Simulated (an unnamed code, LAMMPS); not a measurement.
**Ionic liquid Pyr13+ triflate at 300 K (175 atoms): cheaper and dearer calculations compared**

Aim: see how far forces, energy, pressure and gap of ionic liquid Pyr13+ triflate at 300 K (175 atoms) move when the settings change, and what each change costs. A setting counts as converged where the r.m.s. difference of forces stays under 1 % of the r.m.s. force.

Program: the unnamed code. Level of theory: Kohn-Sham DFT, PBE+D3(BJ), PAW (set soft_2), plane waves. Results are calculated unless marked as measured.

Report form: the programs' logs are mostly left out.

**1. Set-up**

The cell holds 175 atoms: 45 C, 5 N, 90 H, 15 O, 5 S and 15 F. Its edges and angles: a = 12.187 Å, b = 12.187 Å, c = 12.187 Å, α = 90.0°, β = 90.0°, γ = 90.0°. 5 Pyr13+, 5 triflate placed at random, at 1.27 g/cm³; overlaps pushed apart, then 10 ps at 700 K with MMFF94 bonds, angles, torsions, charges and radii (Halgren, J. Comput. Chem. 17, 490 (1996)) in harmonic and 12-6 forms; charges of ions scaled by 0.8. Snapshot after 30 ps at 300 K and fixed volume.

Limits known from the start: The network of contacts between molecules at the start is that of the classical potential that made the cell, and needn't be the one that DFT or experiment would give. The density was typed from a rule of thumb and may lie off the real one at this temperature. Only the Γ point is sampled, in a cell whose shortest periodic width is 12 Å.

**2. The classical run that made the cell**

A classical potential supplies the starting structure, since it reaches far longer times than DFT.

This step: classical MD, MMFF94 bonds, angles, torsions, charges and radii (Halgren, J. Comput. Chem. 17, 490 (1996)) in harmonic and 12-6 forms; charges of ions scaled by 0.8 (LAMMPS 22 Jul 2025 - Update 4).

Contents of in.lmp:

```
# ionic liquid Pyr13+ triflate
units real
atom_style full
boundary p p p
bond_style harmonic
angle_style harmonic
dihedral_style opls
improper_style harmonic
special_bonds lj 0 0 0.5 coul 0 0 0.75
read_data data.lmp
neigh_modify delay 0 every 1 check yes one 4000
comm_modify cutoff 12.0
timestep 0.5
thermo_style custom step time temp pe press density
thermo_modify norm yes
# push overlapping molecules apart
pair_style soft 2.6
pair_coeff * * 0.0
variable a equal ramp(1,60)
fix ad all adapt 1 pair soft a * * v_a
velocity all create 700 356150 mom yes dist gaussian
fix lim all nve/limit 0.03
fix lan all langevin 700 700 50 356151 zero yes
thermo 1000
run 3000 post no
unfix ad
pair_style lj/cut/coul/long 9.0
pair_modify mix arithmetic tail yes
pair_coeff 1 1 0.0678 3.3680   # C
pair_coeff 2 2 0.0721 3.3270   # N
pair_coeff 3 3 0.0216 2.5400   # H
pair_coeff 4 4 0.0763 3.0960   # O
pair_coeff 5 5 0.2681 3.4180   # S
pair_coeff 6 6 0.0801 2.5590   # F
# [... 18 lines left out ...]
compute msd all msd com yes
thermo 7500
fix md all nvt temp 300 300 100
run 30000 post no
print "== T300: mean square displacement over the hold $(c_msd[4]:%.2f) A^2"
unfix md
uncompute msd
write_dump all custom T300.dump id type xs ys zs modify sort id
```

Started as:

```console
lmp -in in.lmp -log none -nocite
```

The input also reads data.lmp (atoms, bonds and types; not printed here).

**3. Plane-wave single point**

The first run fixes the reference, at a cutoff of 420 eV.

Contents of input.yaml:

```yaml
crystal:
  lattice:
    - [12.18695, 0.0, 0.0]
    - [0.0, 12.18695, 0.0]
    - [0.0, 0.0, 12.18695]
  atoms:
    - { symbol: C, position: [0.24618, 0.35285, 0.50636] }
    - { symbol: C, position: [0.23719, 0.43452, 0.59863] }
    - { symbol: C, position: [0.24811, 0.36791, 0.70143] }
    - { symbol: "N", position: [0.2056, 0.41584, 0.80896] }
    - { symbol: C, position: [0.25685, 0.53252, 0.81714] }
    - { symbol: C, position: [0.08176, 0.4126, 0.81356] }
    - { symbol: C, position: [0.05115, 0.3355, 0.90003] }
    - { symbol: C, position: [0.15341, 0.26448, 0.92286] }
    - { symbol: C, position: [0.24142, 0.35376, 0.90507] }
    - { symbol: H, position: [0.17003, 0.3272, 0.47866] }
    - { symbol: H, position: [0.28948, 0.39175, 0.43867] }
    - { symbol: H, position: [0.29103, 0.2801, 0.52129] }
    - { symbol: H, position: [0.15762, 0.47322, 0.58868] }
    - { symbol: H, position: [0.30336, 0.49122, 0.59161] }
    - { symbol: H, position: [0.21876, 0.28214, 0.68569] }
    - { symbol: H, position: [0.33401, 0.36259, 0.72068] }
    - { symbol: H, position: [0.21155, 0.58124, 0.7528] }
    - { symbol: H, position: [0.2487, 0.55675, 0.90703] }
    - { symbol: H, position: [0.34241, 0.52128, 0.7977] }
    - { symbol: H, position: [0.04619, 0.37805, 0.73919] }
    - { symbol: H, position: [0.04133, 0.49211, 0.83209] }
    - { symbol: H, position: [0.97953, 0.2894, 0.88318] }
    - { symbol: H, position: [0.03714, 0.37686, 0.98212] }
    - { symbol: H, position: [0.15169, 0.22495, 0.00343] }
    - { symbol: H, position: [0.15859, 0.19834, 0.85836] }
    - { symbol: H, position: [0.25169, 0.40341, 0.97705] }
    - { symbol: H, position: [0.31723, 0.3114, 0.89465] }
    - { symbol: C, position: [0.61736, 0.87119, 0.33959] }
    - { symbol: C, position: [0.56804, 0.80295, 0.24773] }
    - { symbol: C, position: [0.44983, 0.77781, 0.27496] }
    - { symbol: "N", position: [0.39625, 0.6993, 0.1971] }
    - { symbol: C, position: [0.39331, 0.74094, 0.07972] }
    [... 137 atom lines left out ...]
    - { symbol: O, position: [0.32127, 0.69514, 0.5072] }
    - { symbol: O, position: [0.44825, 0.84524, 0.52997] }
    - { symbol: C, position: [0.51938, 0.64762, 0.58835] }
    - { symbol: F, position: [0.49579, 0.54965, 0.63101] }
    - { symbol: F, position: [0.57116, 0.63232, 0.48933] }
    - { symbol: F, position: [0.60133, 0.69372, 0.64979] }
kpoints:
  mp_grid: { grid: [1, 1, 1] }
hamiltonian:
  xc: pbe
  dispersion: d3bj
scf:
  occupations: { method: fixed }
output:
  forces: true
  stress: true
  populations: true
  dos:
    method: { smearing: { sigma: 0.08 } }
    de: 0.1
    projected: { site_lists: { C: [C], F: [F], H: [H], "N": ["N"], O: [O] } }
  eigenvalues: true
  write_density: true
  write_potential: true
  volumetric_format: npy
  elf: true
```

Started as:

```console
dft run input.yaml --threads 8 --pin off --max-ram 15872MiB --backend cpu --events-out ev --progress --plain --runs-dir out
```

Elapsed: 16 s, on 8 threads of Arm Neoverse V2, shared host; peak memory 2.6 GiB; 2 min of CPU time.

The program notes that the exchange-correlation potential is rough where the density is thin.

Read from the output:

```yaml
free_energy: -39792.0759 eV
free_energy_per_atom: -227.3833 eV/atom
scf_cycles: 10
pressure: 1.597 GPa
r_m_s_force_component: 0.9026 eV/Å
longest_force: 4.303 eV/Å
fermi_energy: -0.05581 eV
spacing_of_highest_filled_and_lowest_empty_level: 4.72 eV
spilling_of_the_projection: 0.01431
```

The r.m.s. force component of 0.90 eV/Å and the pressure of 1.6 GPa set the scale for the differences below.

**4. Support functions low**

With localised support functions most steps grow linearly with size, though the diagonalisation grows faster unless the density matrix is cut; this run measures error and cost at this size.

This step: Kohn-Sham DFT, PBE+D3(BJ), PAW (set soft_2), localised support functions (low) (unnamed code).

input.yaml, the sections that differ from step 3:

```yaml
scf:
  occupations: { method: fixed }
  eigensolver: { kind: { support_functions: { accuracy: low } } }
  max_iter: 150
output:
  forces: true
  stress: true
  populations: true
  dos:
    method: { smearing: { sigma: 0.15 } }
    de: 0.1
    projected: { site_lists: { C: [C], F: [F], H: [H], "N": ["N"], O: [O] } }
  eigenvalues: true
# crystal, kpoints, hamiltonian: as in step 3
```

Run time: 88 s. Hardware: 8 threads; peak memory 3.7 GiB; 11 min of CPU time.

The program notes that the band table was not solved further than the SCF left it and it switched symmetry off.

Keys that differ from the reference: support_functions.accuracy = "low" and scf.max_iter = 150.

Forces differ from the reference by 5.5 meV/Å r.m.s., 0.61 % of their size, within a tolerance of 1 %; the energy by -4.2 meV/atom and the pressure by -0.027 GPa. It took 88 s and 13 cycles; the reference's time can't be set against it, since the two runs asked for unlike analyses.

**5. Functional PBE0+D3(BJ)**

PBE0 mixes in a quarter of exact exchange at all ranges. Besides, the parameters of the dispersion term change with the functional.

This step: Kohn-Sham DFT, PBE0+D3(BJ), PAW (set soft_2), plane waves (unnamed code).

input.yaml, the sections that differ from step 4:

```yaml
hamiltonian:
  xc: pbe0
  dispersion: d3bj
scf:
  occupations: { method: fixed }
output:
  forces: true
  stress: true
  populations: true
  dos:
    method: { smearing: { sigma: 0.08 } }
    de: 0.1
    projected: { site_lists: { C: [C], F: [F], H: [H], "N": ["N"], O: [O] } }
  eigenvalues: true
# crystal, kpoints: as in step 4
```

The job ended after 4.4 min (8 threads; peak memory 6.3 GiB).

The program notes that the exchange threshold is loose for the stress and the SCF threshold is loose for the stress.

Forces differ from the reference by 322 meV/Å r.m.s., 36 % of their size; the pressure by -3.2 GPa and the gap by +2.4 eV. It took 4.4 min and 20 cycles; the reference's time can't be set against it, since the two runs asked for unlike analyses.

**6. Own harder PAW set (1050 eV)**

Another set of potentials is tried, to see how much of the result hangs on them. Both sets freeze the same number of core electrons. Besides, the cutoff goes from 420 to 1050 eV.

This step: Kohn-Sham DFT, PBE+D3(BJ), PAW (dft set), plane waves (unnamed code).

input.yaml, as its differences from that of step 5:

```diff
@@ -10,4 +10,5 @@
 hamiltonian:
-  xc: pbe0
+  xc: pbe
   dispersion: d3bj
+  pseudopotentials: { kind: paw, source: dft }
 scf:
@@ -17,3 +18,3 @@
   stress: true
-  populations: true
+  populations: intrinsic
   dos:
```

Wall time 65 s (8 threads); peak memory 9.5 GiB; 8.4 min of CPU time.

Keys that differ from the reference: hamiltonian.pseudopotentials.kind = "paw" and hamiltonian.pseudopotentials.source = "dft".

Forces differ from the reference by 7.3 meV/Å r.m.s., 0.81 % of their size. It took 65 s and 13 cycles; the reference's time can't be set against it, since the two runs asked for unlike analyses.

**7. Cutoff 200 eV**

The basis is cut, and this run measures the price in accuracy. It goes from 420 to 200 eV.

This step: Kohn-Sham DFT, PBE+D3(BJ), PAW (set soft_2), plane waves (unnamed code).

input.yaml, the sections that differ from step 6:

```yaml
hamiltonian:
  xc: pbe
  dispersion: d3bj
output:
  forces: true
  stress: true
  populations: true
  dos:
    method: { smearing: { sigma: 0.1 } }
    de: 0.1
    projected: { site_lists: { C: [C], F: [F], H: [H], "N": ["N"], O: [O] } }
  eigenvalues: true
basis:
  ecutwfc: "200 eV"
# crystal, kpoints, scf: as in step 6
```

It took 7.5 s on 8 threads; peak memory 1.2 GiB; 54 s of CPU time.

The program notes that the cutoff lies under the one recommended for these potentials.

Forces differ from the reference by 520 meV/Å r.m.s., 58 % of their size, far over a tolerance of 1 %; the energy by +2135 meV/atom, the pressure by +2.4 GPa and the gap by -0.14 eV. The setting is coarser than the default on purpose.

**8. Functional PBEsol+D3(BJ)**

PBEsol restores the gradient expansion of exchange for slowly varying densities and usually gives shorter bonds in solids than PBE. Besides, the parameters of the dispersion term change with the functional.

This step: Kohn-Sham DFT, PBEsol+D3(BJ), PAW (set soft_2), plane waves (unnamed code).

input.yaml, the sections that differ from step 7:

```yaml
hamiltonian:
  xc: pbesol
  dispersion: d3bj
output:
  forces: true
  stress: true
  populations: true
  dos:
    method: { smearing: { sigma: 0.08 } }
    de: 0.1
    projected: { site_lists: { C: [C], F: [F], H: [H], "N": ["N"], O: [O] } }
  eigenvalues: true
# crystal, kpoints, scf: as in step 7
# basis: removed
```

Wall time 15 s (8 threads); peak memory 2.6 GiB; 1.9 min of CPU time.

Forces differ from the reference by 151 meV/Å r.m.s., 17 % of their size; the pressure by -0.87 GPa and the gap by +0.058 eV.

**9. Spin polarised**

Spin is switched on, but no starting moments are typed.

This step: Kohn-Sham DFT, PBE+D3(BJ), PAW (set soft_2), plane waves (unnamed code).

input.yaml, as its differences from that of step 8:

```diff
@@ -10,3 +10,3 @@
 hamiltonian:
-  xc: pbesol
+  xc: pbe
   dispersion: d3bj
@@ -14,2 +14,3 @@
   occupations: { method: fixed }
+  lower_state_search: "off"
 output:
@@ -23 +24,3 @@
   eigenvalues: true
+magnetization:
+  spin_polarized: true
```

Wall time 18 s (8 threads); peak memory 3 GiB; 2.3 min of CPU time.

The program notes that spin was on with no starting moments.

Keys that differ from the reference: magnetization.spin_polarized = true and scf.lower_state_search = "off".

Forces differ from the reference by 0.015 meV/Å r.m.s., 0.0017 % of their size. The run ended on the unpolarised solution; from a start without moments that doesn't show that none is preferred.

Numbers from this run:

| Item | Value |
| --- | --- |
| free energy | -39792.0759 eV |
| free energy per atom | -227.3833 eV/atom |
| SCF cycles | 12 |
| pressure | 1.597 GPa |
| r.m.s. force component | 0.9026 eV/Å |
| longest force | 4.303 eV/Å |
| Fermi energy | -0.05581 eV |
| gap (highest filled to lowest empty level) | 4.72 eV |
| spilling of the projection | 0.01431 |

Length of the force by element:

| element | coordination | atoms | mean length of the force (eV/Å) | spread | least | most |
| --- | --- | --- | --- | --- | --- | --- |
| C | all | 45 | 1.92 | 0.924 | 0.428 | 4.30 |
| F | all | 15 | 0.816 | 0.284 | 0.355 | 1.38 |
| H | all | 90 | 1.01 | 0.545 | 0.206 | 2.79 |
| N | all | 5 | 2.16 | 0.626 | 1.50 | 3.27 |
| O | all | 15 | 1.33 | 0.475 | 0.520 | 2.15 |
| S | all | 5 | 2.71 | 0.587 | 1.80 | 3.48 |

Löwdin charges by element (they lack the spilled electrons, 0.043 e an atom on average):

| element | coordination | atoms | mean charge (e) | spread | least | most |
| --- | --- | --- | --- | --- | --- | --- |
| C | all | 45 | -0.170 | 0.295 | -0.475 | 0.644 |
| F | all | 15 | -0.230 | 0.0181 | -0.263 | -0.195 |
| H | all | 90 | 0.203 | 0.0198 | 0.146 | 0.246 |
| N | all | 5 | 0.123 | 0.0089 | 0.111 | 0.135 |
| O | all | 15 | -0.794 | 0.0096 | -0.811 | -0.769 |
| S | all | 5 | 2.31 | 0.0314 | 2.27 | 2.36 |

Density of states as counts of states in windows of 1 eV (from the Fermi level), total and the larger projections:

| from (eV) | to (eV) | total up | total down | C p | H s | F p | O p |
| --- | --- | --- | --- | --- | --- | --- | --- |
| -10 | -9 | 17.3 | 17.3 | 9.6 | 6.6 | 6.4 | 0.3 |
| -9 | -8 | 10.5 | 10.5 | 5.5 | 2.0 | 9.6 | 0.1 |
| -8 | -7 | 14.5 | 14.5 | 10.9 | 4.4 | 1.8 | 3.5 |
| -7 | -6 | 10.3 | 10.3 | 11.6 | 5.0 | 0.7 | 0.4 |
| -6 | -5 | 36.2 | 36.2 | 18.0 | 7.7 | 24.2 | 12.2 |
| -5 | -4 | 31.1 | 31.1 | 22.1 | 10.6 | 21.9 | 3.2 |
| -4 | -3 | 23.7 | 23.7 | 26.2 | 9.7 | 7.9 | 1.0 |
| -3 | -2 | 27.0 | 27.0 | 21.1 | 12.4 | 0.5 | 18.0 |
| -2 | -1 | 15.7 | 15.7 | 2.9 | 1.0 | 1.8 | 23.3 |
| -1 | 0 | 5.0 | 5.0 | 0.1 | 0.0 | 0.0 | 9.8 |
| 0 | 1 | 0.3 | 0.3 | 0.0 | 0.0 | 0.0 | 0.5 |
| 1 | 4 | 0.0 | 0.0 | 0.0 | 0.0 | 0.0 | 0.0 |
| 4 | 5 | 2.4 | 2.4 | 0.7 | 1.8 | 0.1 | 0.0 |

The curve was stored every 0.10 eV, coarse against its broadening of 0.08 eV, so these counts are rough.

With fixed occupations the program's Fermi level is the highest filled level; weight inside the gap is the broadening of levels at its edges.

Between -26 and -10 eV lie 127 more states.

Not all projections were asked for or kept, so they needn't add up to the total.

The levels nearest the highest filled one (over half full), pooled over k-points and spins:

| level less the highest filled one (eV) | occupation |
| --- | --- |
| -0.137 | 1 |
| -0.137 | 1 |
| -0.0592 | 1 |
| -0.0592 | 1 |
| 0 | 1 |
| 0 | 1 |
| 4.72 | 0 |
| 4.72 | 0 |
| 5.01 | 0 |
| 5.01 | 0 |
| 5.04 | 0 |
| 5.04 | 0 |

**10. Cutoff 300 eV**

The basis is cut, and this run measures the price in accuracy. It goes from 420 to 300 eV.

input.yaml, the sections that differ from step 9:

```yaml
scf:
  occupations: { method: fixed }
output:
  forces: true
  stress: true
  populations: true
  dos:
    method: { smearing: { sigma: 0.1 } }
    de: 0.1
    projected: { site_lists: { C: [C], F: [F], H: [H], "N": ["N"], O: [O] } }
  eigenvalues: true
basis:
  ecutwfc: "300 eV"
# crystal, kpoints, hamiltonian: as in step 9
# magnetization: removed
```

The job ended after 11 s (8 threads; peak memory 1.7 GiB; 81 s of CPU time).

Forces differ from the reference by 86 meV/Å r.m.s., 9.5 % of their size, far over a tolerance of 1 %; the energy by +152 meV/atom, the pressure by +0.69 GPa and the gap by -0.0099 eV. The setting is coarser than the default on purpose.

**11. Functional r2SCAN+D3(BJ) (500 eV)**

The meta-GGA r2SCAN uses the kinetic energy density as well as the density and its gradient. Besides, the parameters of the dispersion term change with the functional and the cutoff goes from 420 to 500 eV.

This step: Kohn-Sham DFT, r2SCAN+D3(BJ), PAW (set soft_2), plane waves (unnamed code).

input.yaml, the sections that differ from step 10:

```yaml
hamiltonian:
  xc: r2scan
  dispersion: d3bj
output:
  forces: true
  stress: true
  populations: intrinsic
  dos:
    method: { smearing: { sigma: 0.08 } }
    de: 0.1
    projected: { site_lists: { C: [C], F: [F], H: [H], "N": ["N"], O: [O] } }
  eigenvalues: true
# crystal, kpoints, scf: as in step 10
# basis: removed
```

The job ended after 35 s (8 threads; peak memory 5.1 GiB; 4.4 min of CPU time).

Notices of the run: dispersion damping borrowed.

Forces differ from the reference by 206 meV/Å r.m.s., 23 % of their size; the pressure by -2.1 GPa and the gap by +0.65 eV. It took 35 s and 10 cycles; the reference's time can't be set against it, since the two runs asked for unlike analyses.

**12. All settings compared**

Each row is set against the plane-wave reference (Kohn-Sham DFT, PBE+D3(BJ), PAW (set soft_2), plane waves; r.m.s. force component 0.903 eV/Å). Energies are set beside the reference only for runs with its functional, potentials and electron count. The program adds a Pulay correction for the finite basis to its stress, so pressure follows the cutoff otherwise than in a code without one. Times are for 8 threads of Arm Neoverse V2, shared host. The reference's time includes ELF and grids, which some other runs skip.

| run | Δ force, r.m.s. (meV/Å) | share of r.m.s. force (%) | Δ energy (meV/atom) | Δ pressure (GPa) | Δ gap (eV) | cycles | time | host memory (GiB) |
| --- | --- | --- | --- | --- | --- | --- | --- | --- |
| reference | - | - | - | - | - | 10 | 16 s | 2.6 |
| support functions low | 5.54 | 0.614 | -4.23 | -0.0268 | -0.0019 | 13 | 88 s | 3.7 |
| functional PBE0+D3(BJ) | 322 | 35.7 | - | -3.16 | 2.44 | 20 | 4.4 min | 6.3 |
| own harder PAW set (1050 eV) | 7.31 | 0.809 | - | 0.0087 | -0.0048 | 13 | 65 s | 9.5 |
| cutoff 200 eV | 520 | 57.6 | 2135 | 2.43 | -0.136 | 11 | 7.5 s | 1.2 |
| functional PBEsol+D3(BJ) | 151 | 16.8 | - | -0.869 | 0.0578 | 10 | 15 s | 2.6 |
| spin polarised § | 0.015 | 0.0017 | 0 | 0 | -1.0e-4 | 12 | 18 s | 3.0 |
| cutoff 300 eV | 85.8 | 9.51 | 152 | 0.685 | -0.0099 | 11 | 11 s | 1.7 |
| functional r2SCAN+D3(BJ) (500 eV) | 206 | 22.8 | - | -2.12 | 0.650 | 10 | 35 s | 5.1 |

§ No starting moments were typed, so this run doesn't test for magnetism.

(Continued in part 2 of 2.)

[Logs are printed without paths, hosts, clocks, repeated set-up lines and the standing remarks that a program may print on its own settings, such as how far it seeks lower states.]

[Hosts, paths, dates, database ids (printed as entryN), source tags and the programs' standing remarks are cut or masked in the printed files.]

[The MMFF94 radii named for the starting cell were scaled by 0.96; in molecules described by MMFF94, hydrogen bound to N, O or S took a small fixed 12-6 site in their place.]
